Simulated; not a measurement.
# Free carriers and the phonons of Ge (Fd-3m, 2 atoms in the cell), part 2 of 2

Aim: how far do free carriers move the optical modes of Ge (Fd-3m, 2 atoms in the cell)?

DFT LDA, scalar-relativistic, plane waves, PAW; PAW set soft_1.

So far. Step 3 (Tight relaxation): The forces vanish by symmetry and the pressure is 0.009 GPa, within the tolerances set. The cell now holds 22.20 Å³/atom. Step 4 (Ground state of a member: no carriers): The forces vanish by symmetry. The relaxed cell has a = 5.621 Å (conventional setting).

### 5. Zone-centre modes of the member: no carriers

The force constants come from the linear response of the density to a displacement.

The zone-centre modes follow for no carriers.

input.yaml reads:

```yaml
crystal:
  lattice:
    - [0.0, 2.8107112928, 2.8107112928]
    - [2.8107112928, 0.0, 2.8107112928]
    - [2.8107112928, 2.8107112928, 0.0]
  atoms:
    - { symbol: Ge, position: [0.5, 0.5, 0.5] }
    - { symbol: Ge, position: [0.75, 0.75, 0.75] }
kpoints:
  mp_grid: { grid: [30, 30, 30] }
hamiltonian:
  xc: lda
  pseudopotentials: { kind: paw, paw: { folder: soft_1 }, xc_functional: pbe }
scf:
  occupations: { method: fermi_dirac, width: 0.03 }
output:
  eigenvalues: true
phonons:
  method: dfpt
```

Run with:

```bash
$ dft run input.yaml --threads 8 --pin off --max-ram 16384MiB --backend cpu --events-out ev --progress --plain --runs-dir out
```

Numbers of over 12 decimals in the logs are rounded to 6 here.

What it wrote:

```text
zone centre: on kpoints.mp_grid the ground state, and the responses unless they are solved on pairs of k-points, stand on 1992 of the mesh's 27000 k-points, reduced under 8 symmetry operations, with k and −k counted as one. Each operation leaves every solved displacement unchanged or reverses it
[...]
Crystal: 2 atoms, lattice volume = 44.410 Å³
Basis set: ecut = 420 eV, 893 PW (Γ), exchange–correlation on 64×64×64 points (8 copies of the dense FFT grid, shifted against one another)
Bands: 18, of which v1, the nominal top of the filled ones, is band 14 counted from 1 (13 counted from 0)
Symmetry: 48 space group operations
k-points: 1992 of 27000 (irreducible under 8 space group operations, time reversal used)
[...]
SCF iter   1: F=—  HF=-8431.592167 eV  |F-HF|=—  |Δ(HF+E_count)|=         —  Δρ=3.54e-2  dr2=5.09e-1  ethr=3.10e-3  ⟨swp⟩=6.0  Hψ=167779  notcnv=0
[...]
SCF iter   8: F=-8431.455109 eV  HF=-8431.455109 eV  |F-HF|=3.64e-12  |Δ(HF+E_count)|=   4.12e-9  Δρ=1.16e-7  dr2=3.33e-12  ethr=1.00e-12  ⟨swp⟩=4.2  Hψ=191795  notcnv=0
SCF 1 converged in 8 iterations: F = -8431.455109 eV  dr2 = 3.33e-12
[...]
DFPT response loops at Γ: preconditioner auto → Kerker (q_TF=auto, 2.526 Å⁻¹) (partly filled bands, converged f_vac=0.055); β = 1.00, the filter's whole step (`scf.mixing.beta` (0.50) is not read by the response loops under this deck's `scf.mixing.preconditioner`; to damp them name `kerker` or `kerker_dos`, under which they read `scf.mixing.beta`, and type it under 1.00, their step now; both keys bind the ground state too); Broyden in place of MSR1
SCF converged after 8 iterations
Free energy (F): -8431.455109 eV
[...]
Internal energy: -8431.455069 eV  (E = F + TS)
E sigma→0 (E₀):  -8431.455089 eV
Entropy (-TS):   -0.000041 eV (-0.020 meV/atom)
Fermi energy:    8.538550 eV
[...]
--- Band table (eV; the first three rows and the last of 1992) ---
  k-point 0: bands = [... 10 lower, -4.4756, 8.4767, 8.4857, 8.4857, 8.4857, 11.0224, 11.0224, 11.0224]
  k-point 1: bands = [... 10 lower, -4.4617, 7.8855, 8.4557, 8.4557, 8.9851, 11.0621, 11.0621, 11.0746]
  k-point 2: bands = [... 10 lower, -4.4203, 7.2441, 8.3717, 8.3717, 9.3294, 11.1735, 11.1735, 11.2604]
  k-point 1991: bands = [... 10 lower, -0.4239, -0.4239, 4.4858, 4.4858, 12.5482, 12.5482, 13.4143, 13.4143]
--- Phonons (Γ-DFPT): 1 representative perturbation + reference, on 1992 of 27000 k-points (Σ response iterations 3) ---
  k mesh reduced under 8 symmetry operations, with k and −k counted as one. Each operation leaves every solved displacement unchanged or reverses it
  ASR residual: 7.884e-5 → 0.000e0 eV/Å²; symmetrization residual: 1.412e-12 eV/Å²
  ASR residual per site (eV/Å²): 7.88e-5 7.88e-5
  Γ frequencies (cm⁻¹): 0.00 0.00 0.00 292.82 292.82 292.82
  non-analytic LO–TO correction: not included (Born effective charges unavailable; polar crystals: no LO–TO splitting at Γ)
```

Wall time 65 s (8 threads of Intel Xeon at 2.70GHz, shared host); peak memory 4.5 GiB.

This step gave:

```yaml
sum_rule_residual_before_enforcement: 7.88e-5 eV/Å²
point_group: m-3m
highest_optical_mode_at_the_zone_centre_no_lo_to_term: 292.8 cm⁻¹
lowest_optical_zone_centre_mode: 292.8 cm⁻¹
```

Patterns of degenerate modes are one choice out of their space. Modes at Γ:

```
mode  frequency (cm⁻¹)  symmetry
   1               0.0  acoustic
   2               0.0  acoustic
   3               0.0  acoustic
   4             292.8       T2g
   5             292.8       T2g
   6             292.8       T2g
```

Displacements in mode 6 (292.8 cm⁻¹), the largest set to 1:
```
Ge1  0.00  0.00  1.00
Ge2  0.00  0.00 -1.00
```

The optical mode lies at 292.8 cm⁻¹.

The highest mode in this list at Γ lies at 292.8 cm⁻¹.

### 6. Ground state of a member: 15 × 10²⁰ electrons per cm³

The cell of the neutral crystal is kept with 15 × 10²⁰ electrons per cm³, balanced by a uniform background. The bands are sampled on 30×30×30 points with Fermi-Dirac filling of 0.03 eV.

Changes to input.yaml since step 5:

```diff
@@ -8,2 +8,3 @@
     - { symbol: Ge, position: [0.75, 0.75, 0.75] }
+total_charge: -0.066615
 kpoints:
@@ -16,4 +17,4 @@
 output:
+  forces: true
+  stress: true
   eigenvalues: true
-phonons:
-  method: dfpt
```

What it wrote:

```text
[...]
Crystal: 2 atoms, lattice volume = 44.410 Å³
Basis set: ecut = 420 eV, 893 PW (Γ)
Bands: 19, of which v1, the nominal top of the filled ones, is band 14 counted from 1 (13 counted from 0)
Symmetry: 48 space group operations
[...]
k-points: 752 of 27000
[...]
k-point 0: bands = [... 10 lower, -4.4868, 8.4748, 8.4765, 8.4765, 8.4765, 11.0043, 11.0043, 11.0043, ... 1 higher]
  k-point 1: bands = [... 10 lower, -4.4730, 7.8795, 8.4464, 8.4464, 8.9794, 11.0442, 11.0442, 11.0566, ... 1 higher]
  k-point 2: bands = [... 10 lower, -4.4315, 7.2375, 8.3620, 8.3620, 9.3225, 11.1559, 11.1560, 11.2428, ... 1 higher]
  k-point 751: bands = [... 10 lower, -0.4310, -0.4310, 4.4650, 4.4650, 12.5276, 12.5276, 13.3894, 13.3894, ... 1 higher]
[key lines of the parts left out:]
SCF converged after 8 iterations
Free energy (F): -8430.857315 eV
Fermi energy:    9.118262 eV
P = ⅓ Tr σ = 0.1204 GPa (1.204 kbar)
```

Run time: 5.6 s. Hardware: 8 threads; peak memory 0.79 GiB.

The forces vanish by symmetry.

### 7. Zone-centre modes of the member: 15 × 10²⁰ electrons per cm³

The zone-centre modes follow for 15 × 10²⁰ electrons per cm³.

Changes to input.yaml since step 6:

```diff
@@ -17,4 +17,4 @@
 output:
-  forces: true
-  stress: true
   eigenvalues: true
+phonons:
+  method: dfpt
```

What it wrote:

```text
[...]
Crystal: 2 atoms, lattice volume = 44.410 Å³
Basis set: ecut = 420 eV, 893 PW (Γ), exchange–correlation on 64×64×64 points (8 copies of the dense FFT grid, shifted against one another)
Bands: 19, of which v1, the nominal top of the filled ones, is band 14 counted from 1 (13 counted from 0)
Symmetry: 48 space group operations
k-points: 1992 of 27000 (irreducible under 8 space group operations, time reversal used)
[...]
k-point 2: bands = [... 10 lower, -4.4315, 7.2375, 8.3620, 8.3620, 9.3225, 11.1559, 11.1559, 11.2428, ... 1 higher]
  k-point 1991: bands = [... 10 lower, -0.4310, -0.4310, 4.4650, 4.4650, 12.5276, 12.5276, 13.3894, 13.3894, ... 1 higher]
[...]
ASR residual: 2.082e-5 → 0.000e0 eV/Å²; symmetrization residual: 3.656e-12 eV/Å²
  ASR residual per site (eV/Å²): 2.08e-5 2.08e-5
  Γ frequencies (cm⁻¹): 0.00 0.00 0.00 284.37 284.37 284.37
[...]
[key lines of the parts left out:]
SCF converged after 10 iterations
Free energy (F): -8430.857316 eV
Fermi energy:    9.118273 eV
```

Wall time 64 s (8 threads); peak memory 4.7 GiB.

Numbers from this step:

* sum-rule residual before enforcement: 2.08e-5 eV/Å²
* highest optical mode at the zone centre (no LO-TO term): 284.4 cm⁻¹
* lowest optical zone-centre mode: 284.4 cm⁻¹

Patterns of degenerate modes are one choice out of their space. Modes at Γ:

```
mode  frequency (cm⁻¹)  symmetry
   1               0.0  acoustic
   2               0.0  acoustic
   3               0.0  acoustic
   4             284.4       T2g
   5             284.4       T2g
   6             284.4       T2g
```

The optical mode lies at 284.4 cm⁻¹.

For the highest optical mode at the zone centre (no LO-TO term), step 5 gave 293 cm⁻¹; this run, with carriers 15 × 10²⁰ cm⁻³, gives 284 cm⁻¹ (-3 %).

### 8. A check on a coarser mesh: 2 × 10²⁰ electrons per cm³

To see what the mesh is worth, the run for 2 × 10²⁰ electrons per cm³ is repeated on 24×24×24 points.

Changes to input.yaml since step 7:

```diff
@@ -8,5 +8,5 @@
     - { symbol: Ge, position: [0.75, 0.75, 0.75] }
-total_charge: -0.066615
+total_charge: -0.008882
 kpoints:
-  mp_grid: { grid: [30, 30, 30] }
+  mp_grid: { grid: [24, 24, 24] }
 hamiltonian:
```

What it wrote:

```text
[...]
Crystal: 2 atoms, lattice volume = 44.410 Å³
Basis set: ecut = 420 eV, 893 PW (Γ), exchange–correlation on 64×64×64 points (8 copies of the dense FFT grid, shifted against one another)
Bands: 19, of which v1, the nominal top of the filled ones, is band 14 counted from 1 (13 counted from 0)
Symmetry: 48 space group operations
k-points: 1063 of 13824 (irreducible under 8 space group operations, time reversal used)
[...]
k-point 2: bands = [... 10 lower, -4.3899, 6.9151, 8.3138, 8.3138, 9.4269, 11.2485, 11.2485, 11.4140, ... 1 higher]
  k-point 1062: bands = [... 10 lower, -0.4226, -0.4226, 4.4761, 4.4761, 12.8029, 12.8029, 13.1453, 13.1453, ... 1 higher]
[...]
ASR residual: 1.384e-5 → 0.000e0 eV/Å²; symmetrization residual: 2.202e-12 eV/Å²
  ASR residual per site (eV/Å²): 1.38e-5 1.38e-5
  Γ frequencies (cm⁻¹): 0.00 0.00 0.00 291.35 291.35 291.35
[...]
[key lines of the parts left out:]
SCF converged after 10 iterations
Free energy (F): -8431.377545 eV
Fermi energy:    8.840557 eV
```

Run time: 35 s. Hardware: 8 threads; peak memory 2.6 GiB; 3.3 min of CPU time.

This step gave:

| Quantity | Value |
| --- | --- |
| sum-rule residual before enforcement | 1.38e-5 eV/Å² |
| highest optical mode at the zone centre (no LO-TO term) | 291.4 cm⁻¹ |
| lowest optical zone-centre mode | 291.4 cm⁻¹ |

The highest mode comes at 291.4 cm⁻¹, against 291.5 cm⁻¹ on 30×30×30 points.

### 9. A check on a coarser mesh: 10 × 10²⁰ electrons per cm³

To see what the mesh is worth, the run for 10 × 10²⁰ electrons per cm³ is repeated on 24×24×24 points.

Changes to input.yaml since step 8:

```diff
@@ -8,3 +8,3 @@
     - { symbol: Ge, position: [0.75, 0.75, 0.75] }
-total_charge: -0.008882
+total_charge: -0.04441
 kpoints:
```

What it wrote:

```text
[...]
Crystal: 2 atoms, lattice volume = 44.410 Å³
Basis set: ecut = 420 eV, 893 PW (Γ), exchange–correlation on 64×64×64 points (8 copies of the dense FFT grid, shifted against one another)
Bands: 19, of which v1, the nominal top of the filled ones, is band 14 counted from 1 (13 counted from 0)
Symmetry: 48 space group operations
k-points: 1063 of 13824 (irreducible under 8 space group operations, time reversal used)
[...]
k-point 2: bands = [... 10 lower, -4.3954, 6.9120, 8.3091, 8.3091, 9.4232, 11.2396, 11.2396, 11.4053, ... 1 higher]
  k-point 1062: bands = [... 10 lower, -0.4258, -0.4258, 4.4653, 4.4653, 12.7948, 12.7948, 13.1299, 13.1299, ... 1 higher]
[...]
ASR residual: 8.176e-6 → 0.000e0 eV/Å²; symmetrization residual: 1.261e-12 eV/Å²
  ASR residual per site (eV/Å²): 8.18e-6 8.18e-6
  Γ frequencies (cm⁻¹): 0.00 0.00 0.00 289.50 289.50 289.50
[...]
[key lines of the parts left out:]
SCF converged after 10 iterations
Free energy (F): -8431.059441 eV
Fermi energy:    9.045780 eV
```

It took 33 s on 8 threads; peak memory 2.7 GiB; 3.1 min of CPU time.

This step gave:

```yaml
sum_rule_residual_before_enforcement: 8.18e-6 eV/Å²
highest_optical_mode_at_the_zone_centre_no_lo_to_term: 289.5 cm⁻¹
lowest_optical_zone_centre_mode: 289.5 cm⁻¹
```

The highest mode comes at 289.5 cm⁻¹, against 288.0 cm⁻¹ on 30×30×30 points.

### 10. All members side by side

The members are set side by side, also those not shown above.

Electrons count positive and holes negative; without the LO-TO term; modes are tracked from the neutral crystal by their patterns, and those within 0.3 cm⁻¹ of each other stand once; the cell of the neutral crystal is kept and the atoms are relaxed where symmetry leaves them free; all runs use 30×30×30 k points and Fermi-Dirac smearing of 0.03 eV. Optical modes along the series:

```
carriers (10²⁰ cm⁻³)  mode 4 T2g (cm⁻¹)
                   0              292.8
                   1              292.3
                   2              291.5
                   4                292
                   6              291.2
                  10                288
                  15              284.4
```

### 11. Summary of results

```json
{
 "members": "7",
 "mode": "mode 4 T2g",
 "its frequency without carriers": "292.82 cm⁻¹",
 "its frequency at 15 × 10²⁰ cm⁻³": "284.37 cm⁻¹"
}
```

**Reading.** At 15 × 10²⁰ electrons per cm³ the optical mode has moved by -8.45 cm⁻¹ from 292.82 cm⁻¹. At 2 and 10 × 10²⁰ cm⁻³ the coarser mesh moves the optical modes by up to 1.47 cm⁻¹, a measure of the error left by the mesh there. The response is adiabatic: the carriers follow the ions at once. Where they cannot, as for a zone-centre mode faster than their scattering, measured shifts differ, and line shapes are not given here. The background stands for dopants without their size, scattering or local bonds, and the cell is that of the neutral crystal, although carriers also change the volume at rest, which would shift the modes as well. With no gap at this level, the filling puts some electrons and holes into the neutral crystal too. These are harmonic frequencies of a static lattice, with warm electrons: anharmonic shifts, linewidths and thermal expansion are left out. The PAW files were made for PBE; the program adapts parts of them to the functional of the run, but their partial waves stay those of PBE, an approximation that was not tested in this session. Only the zone centre was solved, so an instability at another wavevector cannot show here.

[Logs are printed without paths, hosts, clocks, repeated set-up lines and the standing remarks that a program may print on its own settings, such as how far it seeks lower states.]

[Hosts, paths, dates, database ids (printed as entryN), source tags and the programs' standing remarks are cut or masked in the printed files.]
